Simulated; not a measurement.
# Screening in VAg3O4 (C2/c)

Aim: the electronic dielectric constant of VAg3O4 (C2/c) by perturbation theory, a sum over states and the RPA step of G0W0.

Program: an electronic-structure code. Level of theory: linear response on LDA, plane waves, PAW. Results are calculated unless marked as measured.

In doubt: the elements are of a kind flagged for part-filled d or f shells, though by formal charges that shell is empty here, so the flag may not apply.

## 1. Set-up

The structure is monoclinic, space group C2/c (No. 15). Conventional cell: a = 10.177 Å, b = 4.979 Å, c = 10.215 Å, α = 90.00°, β = 115.69°, γ = 90.00°. Nearest to V lie 4 O at 1.71 to 1.74 Å. Ag has 4 O at 2.17 to 2.51 Å nearest. Nearest to Ag lie 4 O at 2.36 to 2.38 Å. O has 1 V at 1.74 Å and 3 Ag at 2.17 to 2.45 Å nearest. O has 1 V at 1.71 Å and 3 Ag at 2.20 to 2.51 Å nearest. Farther neighbours and most contacts between anions are not listed.

The cell and positions come from the Crystallography Open Database and are kept as given unless a step says otherwise. The default PAW set here is soft_2. Its files were made with PBE.

## 2. Response to a homogeneous field

ε∞ sets how strongly the crystal screens. Perturbation theory gives it with local fields and without a sum over empty bands.

This step: dielectric response by perturbation theory, LDA, plane waves, PAW.

File input.yaml:

```yaml
crystal:
  lattice:
    - [5.08835, -2.48935, 0.0]
    - [5.08835, 2.48935, 0.0]
    - [-4.4278563185, 0.0, 9.2053392351]
  atoms:
    - { symbol: V, position: [0.53616, 0.46384, 0.25] }
    - { symbol: V, position: [0.46384, 0.53616, 0.75] }
    - { symbol: Ag, position: [0.21932, 0.30098, 0.40231] }
    - { symbol: Ag, position: [0.69902, 0.78068, 0.09769] }
    - { symbol: Ag, position: [0.78068, 0.69902, 0.59769] }
    - { symbol: Ag, position: [0.30098, 0.21932, 0.90231] }
    - { symbol: Ag, position: [0.0, 0.0, 0.0] }
    - { symbol: Ag, position: [0.0, 0.0, 0.5] }
    - { symbol: O, position: [0.85462, 0.38242, 0.21073] }
    - { symbol: O, position: [0.61758, 0.14538, 0.28927] }
    - { symbol: O, position: [0.14538, 0.61758, 0.78927] }
    - { symbol: O, position: [0.38242, 0.85462, 0.71073] }
    - { symbol: O, position: [0.24073, 0.57213, 0.1027] }
    - { symbol: O, position: [0.42787, 0.75927, 0.3973] }
    - { symbol: O, position: [0.75927, 0.42787, 0.8973] }
    - { symbol: O, position: [0.57213, 0.24073, 0.6027] }
kpoints:
  mp_grid: { grid: [6, 6, 2] }
hamiltonian:
  xc: lda
scf:
  occupations: { method: fixed }
dielectric: {}
```

Command:

```sh
$ dft run input.yaml --threads 24 --pin off --max-ram 82944MiB --backend cuda --events-out ev --progress --plain --runs-dir out --devices 1 --max-vram 78GiB
```

Numbers of over 12 decimals in the logs are rounded to 6 here.

The program printed:

```text
GPUs: using 1 of 1 available (devices: 1).
Engine: dft, aarch64-unknown-linux-gnu
Pseudopotentials: kind: paw
Pseudopotential: V, paw, valence charge 13, recommended cutoff 420 eV (normal), V.paw
Pseudopotential: Ag, paw, valence charge 19, recommended cutoff 420 eV (normal), Ag.paw
Pseudopotential: O, paw, valence charge 6, recommended cutoff 420 eV (normal), O.paw
Functional definition: SPW92
  exchange = slater_x
  correlation = pw_c
concurrent solve slots: 20 of 24 are kept, ahead of what memory takes: no pass of the eigensolver takes more rounds on 20
[...]
Crystal: 16 atoms, lattice volume = 233.202 Å³
Basis set: ecut = 420 eV, 4553 PW (Γ), exchange–correlation on 80×80×144 points (8 copies of the dense FFT grid, shifted against one another)
Bands: 113, of which v1, the nominal top of the filled ones, is band 94 counted from 1 (93 counted from 0)
Symmetry: 4 space group operations
k-points: 40 of 72 (irreducible under 1 space group operation, time reversal used)
Non-local potential: V, projectors of the file, l = 0: 3, l = 1: 2, l = 2: 3, l = 3: 1
Non-local potential: Ag, projectors of the file, l = 0: 3, l = 1: 2, l = 2: 2, l = 3: 1
Non-local potential: O, projectors of the file, l = 0: 2, l = 1: 2, l = 2: 1
PAW form: soft (Blöchl's): semilocal exchange-correlation on the pseudo side does not see the compensation charge
PAW frozen core: V, regenerated for the run's functional, and the local potential with it (the file was generated under x = pbe(κ = 0.804, μ = 0.219515), c = pbe(β = 0.066725))
PAW frozen core: Ag, regenerated for the run's functional, and the local potential with it (the file was generated under x = pbe(κ = 0.804, μ = 0.219515), c = pbe(β = 0.066725))
PAW frozen core: O, regenerated for the run's functional, and the local potential with it (the file was generated under x = pbe(κ = 0.804, μ = 0.219515), c = pbe(β = 0.066725))
PAW one-centre angular grid: V, 590 points (default); XC on 64 Gauss nodes
PAW one-centre angular grid: Ag, 590 points (default); XC on 64 Gauss nodes
PAW one-centre angular grid: O, 110 points (default); XC on 64 Gauss nodes
Initial density: superposition of atomic densities (neutral atoms: chi_scale 0, normalization atom), corrected by the library's trained network
Initial wavefunctions: pseudopotential atomic-orbital guess
[...]
Functional: x = slater, c = lda
SCF iter   1: F=—  HF=-54908.482566 eV  |F-HF|=—  |Δ(HF+E_count)|=         —  Δρ=1.87e-2  dr2=7.65e-1  ethr=1.77e-3  ⟨swp⟩=4.7  Hψ=13931  notcnv=0  defer=535
preconditioner: auto → Resta (q_TF=auto, 2.632 Å⁻¹)  ε∞=10.4  [insulator: Δε(μ)=0.781 eV  Ē_g=8.828 eV  n_scr=72 (ndim 8)  ℏωp=27.1 eV  f_vac=0.078  ε∞_Penn≈10.4]
SCF iter   2: F=—  HF=-54908.349286 eV  |F-HF|=—  |Δ(HF+E_count)|=   1.33e-1  Δρ=1.18e-2  dr2=3.52e-1  ethr=4.07e-4  ⟨swp⟩=2.0  Hψ=7194  notcnv=0  defer=637
[...]
SCF iter  14: F=-54908.302326 eV  HF=-54908.302326 eV  |F-HF|=2.91e-11  |Δ(HF+E_count)|=    0.00e0  Δρ=1.19e-7  dr2=3.57e-11  ethr=1.00e-12  ⟨swp⟩=8.8  Hψ=13378  notcnv=0
SCF 1 converged in 14 iterations: F = -54908.302326 eV  dr2 = 3.57e-11
  greatest PAW one-centre occupation: 1.002 electrons in one spin orbital (limit 2), on the Ag atom at site 5 (counted from 0), in its partial waves of l = 0
the response reads at least the filled bands of the reference SCF and the lowest empty band at each k-point, and that SCF's band table does not vouch for those bands. The notice of the band table in this run's record says why
[...]
NSCF: frozen V_eff on 1 k-points
[...]
NSCF: frozen V_eff on 1 k-points
[...]
NSCF: frozen V_eff on 1 k-points
[...]
DFPT response loops at Γ: preconditioner auto → Resta (q_TF=auto, 2.632 Å⁻¹)  ε∞=8.3 (no band partly filled); β = 1.00, the filter's whole step (`scf.mixing.beta` (0.50) is not read by the response loops at its default; to damp them type it under 1.00, their step now; it binds the ground state too); Broyden in place of MSR1
── the response to a field inside a basis, on 8×8×4 k-points: an SCF that follows is theirs, and a resumed run solves both again ──
[...]
Bands: 95, of which v1, the nominal top of the filled ones, is band 94 counted from 1 (93 counted from 0)
[...]
SCF 1 converged in 7 iterations: F = -54907.916949 eV  dr2 = 5.27e-8
[...]
SCF converged after 14 iterations
[...]
k-point 2: bands = ["-80.8334", "-80.8334", "-80.8313", "-80.8313", "-80.6070", "-80.6070", "-54.8629", "-54.8629", "-44.4401", "-44.4401", "-44.4378", "-44.4376", "-44.4204", "-44.4202", "-44.3869", "-44.3869", "-44.3777", "-44.3769", "-44.3721", "-44.3721", "-44.3224", "-44.3217", "-44.1253", "-44.1253", "-44.1157", "-44.1156", "-29.2014", "-29.2011", "-29.1529", "-29.1528", "-29.1259", "-29.1258", "-8.5542", "-8 [...]
  k-point 39: bands = ["-80.8334", "-80.8334", "-80.8313", "-80.8313", "-80.6070", "-80.6070", "-54.8629", "-54.8629", "-44.4397", "-44.4397", "-44.4380", "-44.4380", "-44.4208", "-44.4208", "-44.3868", "-44.3868", "-44.3738", "-44.3738", "-44.3730", "-44.3730", "-44.3244", "-44.3244", "-44.1252", "-44.1252", "-44.1155", "-44.1155", "-29.2012", "-29.2012", "-29.1528", "-29.1528", "-29.1260", "-29.1260", "-8.3865", "- [...]
--- Dielectric response (ions clamped): 3 representative field directions + reference, inside a basis on a mesh of 256 k-points (Σ response iterations 24) ---
  ε∞ (high-frequency dielectric tensor):
        6.393190     0.000000     0.122933
        0.000000     6.410148     0.000000
        0.122933     0.000000     7.279700
  Born effective charges Z* (e; rows j = field, columns β = displacement):
    site 0:
         4.06630   -0.00000    0.17495
         0.00000    3.65621    0.00000
         0.42171    0.00000    4.78864
    site 1:
         4.06630   -0.00000    0.17495
         0.00000    3.65621    0.00000
         0.42171    0.00000    4.78864
    site 2:
         1.11668   -0.21658    0.00899
        -0.00297    1.18716   -0.23731
         0.14483   -0.06049    1.22506
    site 3:
         1.11668    0.21658    0.00899
         0.00297    1.18716    0.23731
         0.14483    0.06049    1.22506
    site 4:
         1.11668   -0.21658    0.00899
        -0.00297    1.18716   -0.23731
         0.14483   -0.06049    1.22506
    site 5:
         1.11668    0.21658    0.00899
         0.00297    1.18716    0.23731
         0.14483    0.06049    1.22506
    site 6:
         1.08528    0.16217   -0.20019
         0.33904    1.50329    0.19891
        -0.23691    0.06711    1.53431
    site 7:
         1.08528   -0.16217   -0.20019
        -0.33904    1.50329   -0.19891
        -0.23691   -0.06711    1.53431
    site 8:
        -2.60260    0.99352    0.44555
         0.96683   -1.72535   -0.23467
         0.26484   -0.00828   -1.45819
    site 9:
        -2.60260   -0.99352    0.44555
        -0.96683   -1.72535    0.23467
         0.26484    0.00828   -1.45819
    site 10:
        -2.60260    0.99352    0.44555
         0.96683   -1.72535   -0.23467
         0.26484   -0.00828   -1.45819
    site 11:
        -2.60260   -0.99352    0.44555
        -0.96683   -1.72535    0.23467
         0.26484    0.00828   -1.45819
    site 12:
        -1.08987    0.30449   -0.44191
         0.28515   -2.04156    0.91182
        -0.50207    1.64742   -2.92834
    site 13:
        -1.08987   -0.30449   -0.44191
        -0.28515   -2.04156   -0.91182
        -0.50207   -1.64742   -2.92834
    site 14:
        -1.08987    0.30449   -0.44191
         0.28515   -2.04156    0.91182
        -0.50207    1.64742   -2.92834
    site 15:
        -1.08987   -0.30449   -0.44191
        -0.28515   -2.04156   -0.91182
        -0.50207   -1.64742   -2.92834
  Z* charge neutrality: 5.498e-2 e pre-enforcement
  solved inside a basis spanned on kpoints, on 8×8×4 k-points, taken by the longest dipole's decay: ε∞ is read to err by 4.7e-2, Z* by 1.2e-1 e (field_mesh: kpoints solves on kpoints); Z* is corrected for what the basis lacks
```

Wall time 21 s (1 × NVIDIA GB200 (shared by 2 runs) with 24 threads of Arm Neoverse V2, shared host); peak memory 7.2 GiB; 4.9 min of CPU time.

In the SCF lines HF is the Harris–Foulkes energy and dr2 the Hartree energy of the density residual, in eV; the loop may stop once dr2 is under the threshold and the program's other checks hold. Hψ counts applications of the Hamiltonian.

This step gave:

```
stated error of ε∞ : 0.047
```

One over ε∞ averages 0.15, under the quarter of exact exchange in PBE0, which by this rule of thumb may open the gap too far.

High-frequency dielectric tensor:

```
6.39 0.00 0.12
0.00 6.41 0.00
0.12 0.00 7.28
```

Born effective charge (e), principal values of the symmetric part by kind of site:

```tsv
atom	atoms with these values	low	middle	high	mean
V1	2	3.66	3.96	4.90	4.17
Ag3	4	1.03	1.09	1.41	1.18
Ag7	2	0.87	1.60	1.65	1.37
O9	4	-3.31	-1.41	-1.07	-1.93
O13	4	-3.95	-1.14	-0.97	-2.02
```

In full for Ag3:

```
 1.12 -0.22  0.01
 0.00  1.19 -0.24
 0.14 -0.06  1.23
```

## 3. Independent-particle spectrum

The independent-particle spectrum shows where the oscillator strength lies, before excitons and local fields.

This step: independent-particle optics on LDA, plane waves, PAW.

input.yaml, as its differences from that of step 2:

```diff
@@ -23,3 +23,3 @@
 kpoints:
-  mp_grid: { grid: [6, 6, 2] }
+  mp_grid: { grid: [6, 6, 4] }
 hamiltonian:
@@ -28,2 +28,4 @@
   occupations: { method: fixed }
-dielectric: {}
+  n_extra_bands: 159
+output:
+  optics: { e_range: [0, 25], de: 0.1, sigma: 0.2 }
```

The program printed:

```text
[...]
GPUs: using 1 of 1 available (devices: 1).
[...]
Crystal: 16 atoms, lattice volume = 233.202 Å³
Basis set: ecut = 420 eV, 4553 PW (Γ)
Bands: 253, of which v1, the nominal top of the filled ones, is band 94 counted from 1 (93 counted from 0)
Symmetry: 4 space group operations
[...]
k-points: 47 of 144
[...]
SCF iter   1: F=—  HF=-54908.483156 eV  |F-HF|=—  |Δ(HF+E_count)|=         —  Δρ=1.87e-2  dr2=7.64e-1  ethr=1.77e-3  ⟨swp⟩=4.0  Hψ=36823  notcnv=0  defer=7298
[...]
SCF iter   6: F=—  HF=-54908.301112 eV  |F-HF|=—  |Δ(HF+E_count)|=   7.56e-4  Δρ=2.46e-4  dr2=1.53e-4  ethr=1.60e-6  ⟨swp⟩=2.0  Hψ=7231  notcnv=0  defer=7376
[...]
SCF iter  12: F=—  HF=-54908.302478 eV  |F-HF|=—  |Δ(HF+E_count)|=  4.00e-10  Δρ=1.75e-7  dr2=4.69e-11  ethr=1.00e-12  ⟨swp⟩=2.0  Hψ=5357  notcnv=0  defer=7176
[...]
SCF iter  14: F=-54908.302478 eV  HF=-54908.302478 eV  |F-HF|=0.00e0  |Δ(HF+E_count)|=    0.00e0  Δρ=1.89e-8  dr2=7.72e-13  ethr=1.00e-12  ⟨swp⟩=2.0  Hψ=16497  notcnv=0
SCF 1 converged in 14 iterations: F = -54908.302478 eV  dr2 = 7.72e-13
[...]
Optics k sum: 0 of 47 k-points
Optics k sum: 3 of 47 k-points
[...]
SCF converged after 14 iterations
[...]
```

Wall time 16 s (1 × NVIDIA GB200 (shared by 2 runs) with 24 threads); peak memory 8.5 GiB.

This step gave:

```
ε∞ without local fields (xx, yy, zz)                                   : 7.253, 7.461, 8.070
electrons in the f-sum (xx, yy, zz)                                    : 108.3, 108.8, 109.1
bands in the explicit sum (the static value is completed to all bands) : 253
```

The sum gives ε∞ = 7.25, 7.46 and 8.07 without local fields.

The ε₂ has structure finer than the step of the table below, so its rows give means over 0.5 eV, whole bins alone (the curve runs from 0 to 25 eV). Peaks (eV: height): xx 4.10: 6.08, 8.30: 4.77; yy 4.20: 7.60; zz 2.40: 6.35, 4.10: 6.36, 6.00: 7.00.

Independent particles, no local fields, Gaussian width 0.2 eV. Table of ε₂ by photon energy; means over each step:

```tsv
photon energy (eV)	xx	yy	zz
0.5	4.7e-5	4.2e-5	6.6e-5
1.0	0.0413	0.0619	0.246
1.5	0.648	0.762	2.27
2.0	2.52	2.16	3.44
2.5	5.56	5.16	6.04
3.0	5.72	5.95	5.94
3.5	5.65	6.24	5.39
4.0	5.85	6.93	6.16
4.5	5.52	6.66	5.58
5.0	4.92	5.59	4.98
5.5	5.08	5.12	6.34
6.0	4.96	4.68	6.89
6.5	4.12	4.34	5.40
7.0	3.51	4.10	4.03
7.5	3.55	4.10	3.41
8.0	4.20	3.47	3.46
8.5	4.19	3.93	3.43
9.0	3.01	3.06	2.86
9.5	2.15	2.14	2.23
10.0	1.62	1.85	1.87
10.5	1.66	1.86	1.74
11.0	1.80	1.80	1.59
11.5	1.75	1.59	1.47
12.0	1.62	1.37	1.41
12.5	1.48	1.38	1.34
13.0	1.39	1.37	1.36
13.5	1.41	1.37	1.39
14.0	1.49	1.35	1.40
14.5	1.50	1.33	1.45
15.0	1.46	1.32	1.47
15.5	1.33	1.27	1.41
16.0	1.31	1.29	1.39
16.5	1.32	1.32	1.33
17.0	1.29	1.30	1.23
17.5	1.21	1.21	1.15
18.0	1.12	1.16	1.10
18.5	0.987	1.04	1.05
19.0	0.951	0.986	0.987
19.5	1.03	1.07	1.01
20.0	0.941	0.896	0.879
20.5	0.913	0.828	0.849
21.0	0.986	0.883	0.897
21.5	0.923	0.826	0.886
22.0	0.823	0.804	0.842
22.5	0.828	0.880	0.826
23.0	0.880	0.927	0.826
23.5	0.875	0.919	0.821
24.0	0.880	0.890	0.833
24.5	0.895	0.906	0.858
```

The loss function has structure finer than the step of the table below, so its rows give means over 1 eV, whole bins alone (the curve runs from 0 to 25 eV). Peaks (eV: height): xx 9.9: 0.616, 18.4: 0.709, 21.7: 0.676; yy 11.8: 0.637, 18.5: 0.692, 19.9: 0.754; zz 11.3: 0.605, 19.9: 0.729.

Independent particles, no local fields, Gaussian width 0.2 eV. The loss function by photon energy; means over each step:

```tsv
photon energy (eV)	xx	yy	zz
1	0.00150	0.00203	0.00575
2	0.0254	0.0227	0.0355
3	0.0773	0.0664	0.0805
4	0.110	0.0969	0.103
5	0.148	0.152	0.125
6	0.183	0.190	0.140
7	0.243	0.220	0.248
8	0.213	0.260	0.282
9	0.332	0.334	0.353
10	0.561	0.513	0.523
11	0.482	0.531	0.588
12	0.530	0.608	0.584
13	0.532	0.548	0.526
14	0.490	0.539	0.498
15	0.541	0.542	0.517
16	0.561	0.535	0.564
17	0.596	0.583	0.639
18	0.677	0.650	0.663
19	0.630	0.638	0.669
20	0.640	0.697	0.690
21	0.609	0.611	0.614
22	0.630	0.554	0.623
23	0.567	0.546	0.588
24	0.570	0.569	0.562
```

Independent particles, no local fields, Gaussian width 0.2 eV. Table of ε₁ by photon energy:

```tsv
photon energy (eV)	xx	yy	zz
0	7.16	7.37	7.98
1	7.78	8.03	9.14
2	10.1	10.1	10.2
3	6.33	7.32	6.16
4	4.70	5.51	4.93
5	2.71	2.27	3.75
6	1.63	1.77	1.79
7	1.34	1.55	0.0620
8	1.60	0.896	0.724
9	-0.280	-0.519	-0.210
10	0.332	0.285	0.197
11	0.763	0.499	0.408
12	0.672	0.583	0.645
13	0.832	0.774	0.873
14	0.913	0.823	0.930
15	0.761	0.838	0.826
16	0.816	0.879	0.767
17	0.699	0.737	0.642
18	0.642	0.681	0.681
19	0.818	0.769	0.710
20	0.754	0.637	0.673
21	0.825	0.835	0.828
22	0.793	0.902	0.794
23	0.889	0.904	0.849
24	0.873	0.890	0.890
25	0.842	0.862	0.871
```

## 4. RPA screening from the G0W0 run

G0W0 replaces the xc potential by the self-energy, built once from these orbitals. Only a window of levels is corrected, while the sums run over the empty bands that the input names.

This step: G0W0 on LDA, plane waves, PAW.

input.yaml, as its differences from that of step 3:

```diff
@@ -23,3 +23,3 @@
 kpoints:
-  mp_grid: { grid: [6, 6, 4] }
+  mp_grid: { grid: [4, 4, 2] }
 hamiltonian:
@@ -28,4 +28,7 @@
   occupations: { method: fixed }
-  n_extra_bands: 159
-output:
-  optics: { e_range: [0, 25], de: 0.1, sigma: 0.2 }
+gw:
+  n_empty_bands: 972
+  ecut_chi: 150.0
+  qp_bands: [v4, c4]
+  qp_kpoints: band_edges
+  screening: { model: contour_deformation }
```

The program printed:

```text
GPUs: using 1 of 1 available (devices: 1).
[...]
Crystal: 16 atoms, lattice volume = 233.202 Å³
Basis set: ecut = 420 eV, 4553 PW (Γ)
Bands: 113, of which v1, the nominal top of the filled ones, is band 94 counted from 1 (93 counted from 0)
Symmetry: 4 space group operations
[...]
k-points: 14 of 32
[...]
7    97     11.3107   -16.0782    -6.0633   -23.2744  0.6895    12.5057    12.4436  root
[...]
12    97     11.1876   -16.4669    -6.3493   -24.0204  0.6890    12.4665    12.3917  root ?
[...]
13    95     10.9902   -14.4697    -5.4444   -20.9335  0.7177    12.0473    12.0095  root
    13    96     10.9902   -14.4697    -5.4444   -20.9335  0.7177    12.0473    12.0095  root
    13    97     11.1755   -15.0265    -4.0056   -19.8234  0.7341    11.9863    11.9668  root
    13    98     11.1755   -15.0265    -4.0056   -19.8234  0.7341    11.9863    11.9668  root
[key lines of the parts left out:]
SCF converged after 10 iterations
```

Wall time 55 s (1 × NVIDIA GB200 (shared by 2 runs) with 24 threads); peak memory 5.1 GiB; 2.5 min of CPU time.

This step gave:

| Quantity | Value |
| --- | --- |
| bands summed | 1066 |
| RPA ε∞ on this mesh (eigenvalues) | 6.250, 6.269, 7.197 |
| plane waves in the screening matrix | 961 |
| G0W0 gap on the mesh | 1.682 eV |
| k of the valence top | 0.25, -0.25, 0 |
| k of the conduction bottom | 0, 0, 0 |
| starting gap on the mesh | 0.8578 eV |
| least direct G0W0 gap on the computed points | 2.232 eV |

The gap on the mesh goes from 0.86 eV to 1.68 eV, a correction of +0.82 eV. Between the two edge states, bare exchange in place of the xc potential would open the gap by 7.31 eV, and correlation takes back 6.48 eV.

Mean over the mesh in bins of 0.25 1/Å. Static inverse dielectric function, diagonal against length of q+G:

length of q+G (Å⁻¹), static inverse dielectric function, diagonal and a bar from the least value:
```
     0.35      0.180 
     0.56      0.216 #
     0.75      0.260 ###
     1.00      0.322 #####
     1.50      0.461 ###########
     1.75      0.528 #############
     2.00      0.592 ################
     2.26      0.649 ##################
     2.50      0.699 ####################
     2.75      0.743 #####################
     3.00      0.779 #######################
     3.50      0.836 #########################
     3.75      0.858 ##########################
     4.00      0.877 ###########################
     4.25      0.893 ###########################
     4.50      0.907 ############################
     4.75      0.919 ############################
     5.00      0.930 #############################
     5.50      0.948 #############################
     5.75      0.955 ##############################
     6.00      0.961 ##############################
     6.20      0.966 ##############################
```

## 5. The values together

Times are wall times on 1 × NVIDIA GB200 (shared by 2 runs) with 24 threads of Arm Neoverse V2, shared host, good to a factor of about two.

```tsv
method	mesh	ε∞, low	middle	high	mean	time
perturbation theory (local fields and xc kernel)	6×6×2 (response on 256 points)	6.38	6.41	7.30	6.69	21 s
sum over states (no local fields)	6×6×4	7.25	7.46	8.07	7.59	16 s
RPA with local fields, on the GW mesh	4×4×2	6.25	6.27	7.20	6.57	55 s
```

## 6. What came out

- perturbation theory (local fields and xc kernel): 6.38, 6.41, 7.30
- sum over states (no local fields): 7.25, 7.46, 8.07
- RPA with local fields, on the GW mesh: 6.25, 6.27, 7.20

In words: Mean Born effective charge: V1 4.17, Ag3 1.18, Ag7 1.37, O9 -1.93, O13 -2.02 e. Distinct peaks of the ε₂ (xx) stand at 4.1 and 8.3 eV; the one at 4.1 eV is strongest. The most distinct maxima of the loss function (xx) lie at 9.9, 18.4 and 21.7 eV, the highest at 18.4 eV. The sum without local fields gives 7.59 in the mean against 6.69 by perturbation theory; local fields lower ε∞ and the xc kernel gives part of it back, though the sum also carries the error of its own mesh. The RPA values on the 4×4×2 mesh average 0.98 times those of perturbation theory (means 6.57 and 6.69). Without the xc kernel RPA should lie a little lower, and the mean does, by little. LDA usually puts the gap too low, which tends to raise ε∞. Ions are clamped, so the lattice part of the static constant is not in these numbers.

[Paths, hosts, dates, memory and timing lines, banners, echoed tables and standing remarks are left out of the program output.]

[Logs are printed without paths, hosts, clocks, repeated set-up lines and the standing remarks that a program may print on its own settings, such as how far it seeks lower states.]

[Runs of the session that timed out or met a known fault of the program may be left out.]

[Cells called generated may have been cut or substituted from an entry of the Crystallography Open Database or the Materials Project.]

[Hosts, paths, dates, database ids (printed as entryN), source tags and the programs' standing remarks are cut or masked in the printed files.]
